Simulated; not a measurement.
Rows from a G0W0 calculation on H on the O site (charge +1) in HfO2 (24-atom cell) (G0W0 on LDA, plane waves, PAW; PAW set soft_1; 3×3×3 mesh, 536 empty bands, screening to 130 eV, PAW set soft_1 files), in eV. Spin-orbit coupling is left out.

```csv
row,k,band,start,Σx,Σc at the solution,Vxc
A,Γ,c2,16.719,-11.492,-4.429,-17.353
B,Γ,v1,12.321,-26.006,4.681,-21.016
C,"(0.333, 0.333, 0.333)",c2,16.732,-11.301,-4.412,-17.102
D,"(0.333, 0.333, 0.333)",v1,12.127,-25.920,4.656,-20.941
E,"(0.333, 0.333, 0.333)",c1,16.234,-11.164,-4.309,-16.837
F,Γ,c1,16.384,-10.730,-4.451,-16.543
```

Q: Give the quasiparticle energies and the shift of each level.

The quasiparticle equation reads E = start + Σx + Σc(E) − Vxc.

```csv
row,E (eV),shift (eV)
A,18.151,+1.431
B,12.012,−0.310
C,18.121,+1.389
D,11.804,−0.323
E,17.599,+1.364
F,17.746,+1.361
```

The gap over the computed points goes from 3.91 eV to 5.59 eV.

Limits: not at the basis limit; charged cell, levels uncorrected; no spin-orbit coupling.

Measured cost of this study's runs, whether or not they are used above (23 to 24 atoms, charge 0 to +1, k-mesh 3×3×3, cutoff 420 eV), all on 1 × NVIDIA H100 80GB HBM3 (shared by up to 6 runs) with 3 threads of AMD EPYC 7R13 (Zen 3), shared host:

| run | level | formula | empty bands | screening cutoff | frequencies | runs | wall time |
| --- | --- | --- | --- | --- | --- | --- | --- |
| SCF | LDA | various | – | – | – | 4 | 6.9 to 16 s each |
| G0W0 | LDA | various | 189 to 536 | 65 eV to 130 eV | contour deformation | 8 | 71 s to 4.4 min each |
| SCF | HSE06 | various | – | – | – | 4 | 45 to 83 s each |
| SCF | LDA, spin-polarised | Hf8HO15; Hf7SnO15; Hf8SeO15 | – | – | – | 3 | 17 to 25 s each |

[Paths, hosts, dates, memory and timing lines, banners, echoed tables and standing remarks are left out of the program output.]

[Logs are printed without paths, hosts, clocks, repeated set-up lines and the standing remarks that a program may print on its own settings, such as how far it seeks lower states.]

[Runs of the session that timed out or met a known fault of the program may be left out.]

[Cells called generated may have been cut or substituted from an entry of the Crystallography Open Database or the Materials Project.]

[Hosts, paths, dates, database ids (printed as entryN), source tags and the programs' standing remarks are cut or masked in the printed files.]
